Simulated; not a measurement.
# How many bands does the GW gap of SnS2 (P6_3mc) need?

How do accuracy and time trade against each other in G0W0 on SnS2 (P6_3mc)?

Program: an electronic-structure code. Level of theory: G0W0 on LDA, plane waves, PAW; PAW set soft_1. Results are calculated unless marked as measured.

This is a report of a sequence of runs, with most program output left out.

### 1. The structure

Symmetry: P6_3mc, No. 186, hexagonal system. The conventional cell has a = 3.676 Å, b = 3.676 Å, c = 12.339 Å, α = 90.00°, β = 90.00°, γ = 120.00°. Nearest to Sn lie 6 S at 2.58 Å. S has 3 Sn at 2.58 Å nearest. S has 3 Sn at 2.58 Å nearest. Farther neighbours and most contacts between anions are not listed.

The cell and positions are those that the Materials Project relaxed with its own functionals (PBE, PBE+U or r2SCAN), kept fixed. This is not the form that SnS2 usually takes at ambient conditions.

### 2. 175 empty bands, screening to 66 eV

Now the one-shot GW correction: screening in the RPA, then the self-energy of the levels asked for. This step takes PAW set soft_1 files.

Contents of input.yaml:

```yaml
crystal:
  lattice:
    - [3.6758468805, 0.0, 0.0]
    - [-1.8379234402, 3.1833767789, 0.0]
    - [0.0, 0.0, 12.33894862]
  atoms:
    - { symbol: Sn, position: [0.33333333, 0.66666667, 0.62501007] }
    - { symbol: Sn, position: [0.66666667, 0.33333333, 0.12501007] }
    - { symbol: S, position: [0.66666667, 0.33333333, 0.74340412] }
    - { symbol: S, position: [0.33333333, 0.66666667, 0.24340412] }
    - { symbol: S, position: [0.0, 0.0, 0.00658781] }
    - { symbol: S, position: [0.0, 0.0, 0.50658781] }
kpoints:
  mp_grid: { grid: [6, 6, 2] }
hamiltonian:
  xc: lda
  pseudopotentials: { kind: paw, paw: { folder: soft_1 }, xc_functional: pbe }
scf:
  occupations: { method: fixed }
gw:
  n_empty_bands: 175
  ecut_chi: 66
  qp_bands: [v2, c2]
  qp_kpoints: band_edges
  screening: { model: contour_deformation }
```

Command:

```console
$ dft run input.yaml --threads 4 --pin off --max-ram 138240MiB --backend cuda --events-out ev --progress --plain --runs-dir out --devices 1 --max-vram 26GiB
```

Run time: 18 s. Hardware: 1 × NVIDIA H100 80GB HBM3 (shared by 3 runs) with 4 threads of AMD EPYC 7R13 (Zen 3), shared host; peak memory 1.3 GiB; 17 s of CPU time.

Numbers from this step:

```yaml
bands_summed: 201
rpa_eps_infinity_on_this_mesh_eigenvalues: 5.091, 8.691, 8.691
plane_waves_in_the_screening_matrix: 191
q_points_in_the_mesh: 72
g0w0_gap_on_the_mesh: 2.101 eV
k_of_the_valence_top: 0, 0.1667, 0
k_of_the_conduction_bottom: 0, -0.5, 0
starting_gap_on_the_mesh: 1.229 eV
z_at_the_valence_top: 0.7381
z_at_the_conduction_bottom: 0.7744
least_direct_g0w0_gap_on_the_computed_points: 2.337 eV
```

The gap on the mesh goes from 1.23 eV to 2.10 eV, a correction of +0.87 eV. Between the two edge states, bare exchange in place of the xc potential would open the gap by 6.00 eV, and correlation takes back 5.13 eV.

### 3. 497 empty bands, screening to 132 eV

Another rung: the empty bands reach about as high as the screening cutoff, so the two stay in balance.

input.yaml, as its differences from that of step 2:

```diff
@@ -20,4 +20,4 @@
 gw:
-  n_empty_bands: 175
-  ecut_chi: 66
+  n_empty_bands: 497
+  ecut_chi: 132
   qp_bands: [v2, c2]
```

The job ended after 30 s (1 × NVIDIA H100 80GB HBM3 (shared by 3 runs) with 4 threads; peak memory 2 GiB; 47 s of CPU time).

Numbers from this step:

| Item | Value |
| --- | --- |
| bands summed | 523 |
| RPA ε∞ on this mesh (eigenvalues) | 5.082, 8.589, 8.589 |
| plane waves in the screening matrix | 497 |
| q-points in the mesh | 72 |
| G0W0 gap on the mesh | 2.150 eV |
| k of the valence top | 0, 0.1667, 0 |
| k of the conduction bottom | 0, -0.5, 0 |
| starting gap on the mesh | 1.229 eV |
| Z at the valence top | 0.7325 |
| Z at the conduction bottom | 0.7707 |
| least direct G0W0 gap on the computed points | 2.373 eV |

Against the run with 6×6×2 mesh, 175 empty bands, screening to 66 eV, PAW set soft_1 files, the gap moves by +0.05 eV.

### 4. 1069 empty bands, screening to 220 eV

input.yaml, as its differences from that of step 3:

```diff
@@ -20,4 +20,4 @@
 gw:
-  n_empty_bands: 497
-  ecut_chi: 132
+  n_empty_bands: 1069
+  ecut_chi: 220.0
   qp_bands: [v2, c2]
```

Run time: 76 s. Hardware: 1 × NVIDIA H100 80GB HBM3 (shared by 3 runs) with 4 threads; peak memory 4.2 GiB; 2.5 min of CPU time.

This step gave:

* bands summed: 1095
* RPA ε∞ on this mesh (eigenvalues): 5.082, 8.583, 8.583
* plane waves in the screening matrix: 1091
* G0W0 gap on the mesh: 2.169 eV
* k of the valence top: 0, 0.1667, 0
* k of the conduction bottom: 0, -0.5, 0
* starting gap on the mesh: 1.229 eV
* least direct G0W0 gap on the computed points: 2.386 eV

Against the run with 6×6×2 mesh, 497 empty bands, screening to 132 eV, PAW set soft_1 files, the gap moves by +0.019 eV.

### 5. Changing the frequency model: 6×6×2 mesh, 497 empty bands, screening to 132 eV, plasmon pole, PAW set soft_1 files

A plasmon pole stands in for the full frequency dependence of the screening; this run shows what that costs in accuracy. Bands and cutoff differ from the step before, so it is read against an earlier run that matches them.

input.yaml, as its differences from that of step 4:

```diff
@@ -20,6 +20,6 @@
 gw:
-  n_empty_bands: 1069
-  ecut_chi: 220.0
+  n_empty_bands: 497
+  ecut_chi: 132
   qp_bands: [v2, c2]
   qp_kpoints: band_edges
-  screening: { model: contour_deformation }
+  screening: { model: godby_needs }
```

Run time: 44 s. Hardware: 1 × NVIDIA H100 80GB HBM3 (shared by 3 runs) with 4 threads; peak memory 3.2 GiB; 1.7 min of CPU time.

Numbers from this step:

| Item | Value |
| --- | --- |
| bands summed | 523 |
| plasmon-pole fit frequency | 22.28 eV |
| RPA ε∞ on this mesh (eigenvalues) | 5.082, 8.589, 8.589 |
| plane waves in the screening matrix | 497 |
| G0W0 gap on the mesh | 2.192 eV |
| k of the valence top | 0, 0.1667, 0 |
| k of the conduction bottom | 0, -0.5, 0 |
| starting gap on the mesh | 1.229 eV |
| least direct G0W0 gap on the computed points | 2.424 eV |

Against the run with 6×6×2 mesh, 497 empty bands, screening to 132 eV, PAW set soft_1 files, the gap moves by +0.04 eV.

### 6. Changing the files: 6×6×2 mesh, 497 empty bands, screening to 132 eV, hard PAW files

Other atomic data (hard PAW) test the pseudisation: the cutoff goes from 420 to 640 eV and the valence electrons from 52 to 68, which opens shells that were frozen.

This step: G0W0 on LDA, plane waves, PAW.

input.yaml, as its differences from that of step 5:

```diff
@@ -16,3 +16,3 @@
   xc: lda
-  pseudopotentials: { kind: paw, paw: { folder: soft_1 }, xc_functional: pbe }
+  pseudopotentials: { kind: paw, source: dft }
 scf:
@@ -24,2 +24,2 @@
   qp_kpoints: band_edges
-  screening: { model: godby_needs }
+  screening: { model: contour_deformation }
```

It took 55 s on 1 × NVIDIA H100 80GB HBM3 (shared by 3 runs) with 4 threads; peak memory 2.5 GiB; 92 s of CPU time.

This step gave:

```yaml
bands_summed: 531
rpa_eps_infinity_on_this_mesh_eigenvalues: 5.080, 8.580, 8.580
plane_waves_in_the_screening_matrix: 497
g0w0_gap_on_the_mesh: 2.151 eV
k_of_the_valence_top: 0, 0.1667, 0
k_of_the_conduction_bottom: 0, -0.5, 0
starting_gap_on_the_mesh: 1.230 eV
least_direct_g0w0_gap_on_the_computed_points: 2.374 eV
```

Against the run with 6×6×2 mesh, 497 empty bands, screening to 132 eV, PAW set soft_1 files, the gap moves by +0.001 eV.

### 7. Convergence and cost

Times are wall times on 1 × NVIDIA H100 80GB HBM3 (shared by 3 runs) with 4 threads of AMD EPYC 7R13 (Zen 3), shared host, good to a factor of about two.

| mesh | files | frequency | bands summed | cutoff (eV) | start (eV) | G0W0 (eV) | time | host memory (GiB) |
| --- | --- | --- | --- | --- | --- | --- | --- | --- |
| 6×6×2 | PAW set soft_1 | contour deformation | 201 | 66 | 1.229 | 2.101 | 18 s | 1.3 |
| 6×6×2 | PAW set soft_1 | contour deformation | 523 | 132 | 1.229 | 2.150 | 30 s | 2.0 |
| 6×6×2 | PAW set soft_1 | contour deformation | 1095 | 220 | 1.229 | 2.169 | 76 s | 4.2 |
| 6×6×2 | PAW set soft_1 | plasmon pole | 523 | 132 | 1.229 | 2.192 | 44 s | 3.2 |
| 6×6×2 | hard PAW | contour deformation | 531 | 132 | 1.230 | 2.151 | 55 s | 2.5 |

The parts of the quasiparticle energy at the two band edges (eV; QP = start + Σx + Σc − Vxc):

| run | edge | start | Σx | Σc | Vxc | Z | QP |
| --- | --- | --- | --- | --- | --- | --- | --- |
| 201 bands | valence top | 5.39 | -18.25 | 2.07 | -16.11 | 0.74 | 5.32 |
| 201 bands | conduction bottom | 6.63 | -10.41 | -3.06 | -14.26 | 0.77 | 7.42 |
| 523 bands | valence top | 5.39 | -18.25 | 1.72 | -16.11 | 0.73 | 4.96 |
| 523 bands | conduction bottom | 6.63 | -10.41 | -3.37 | -14.26 | 0.77 | 7.12 |
| 1095 bands | valence top | 5.39 | -18.25 | 1.56 | -16.11 | 0.73 | 4.80 |
| 1095 bands | conduction bottom | 6.63 | -10.41 | -3.51 | -14.26 | 0.77 | 6.97 |

### 8. What came out

```yaml
201_bands_66_ev: 2.101 eV
523_bands_132_ev: 2.150 eV
1095_bands_220_ev: 2.169 eV
estimated_limit_in_bands_and_cutoff: 2.19 eV
mesh_and_start: 6×6×2, LDA
```

A line in one over the bands through the two highest rungs gives 2.19 eV, +0.02 eV from the top rung; the pair below gives 2.18 eV, in fair agreement. The rungs stand 0.09 eV (201 bands), 0.04 eV (523 bands) and 0.02 eV (1095 bands) from it. From 201 to 1095 bands the gap moves by +0.07 eV while the time grows 4.3-fold. Σc changes by −0.52 eV at the valence top and −0.45 eV at the conduction bottom, so the levels themselves move more than the gap between them. The plasmon-pole model gives +0.04 eV against contour deformation, 4 % of the correction, and saved no time in this program. Hard PAW files move the gap by +0.001 eV at equal bands and cutoff, +0.001 eV of it in the start. The cheapest rung within 0.1 eV of this estimate is that with 201 bands (18 s). The many-body steps are scalar-relativistic: spin-orbit coupling is not in them.

[Paths, hosts, dates, memory and timing lines, banners, echoed tables and standing remarks are left out of the program output.]

[Logs are printed without paths, hosts, clocks, repeated set-up lines and the standing remarks that a program may print on its own settings, such as how far it seeks lower states.]

[Runs of the session that timed out or met a known fault of the program may be left out.]

[Cells called generated may have been cut or substituted from an entry of the Crystallography Open Database or the Materials Project.]

[Hosts, paths, dates, database ids (printed as entryN), source tags and the programs' standing remarks are cut or masked in the printed files.]
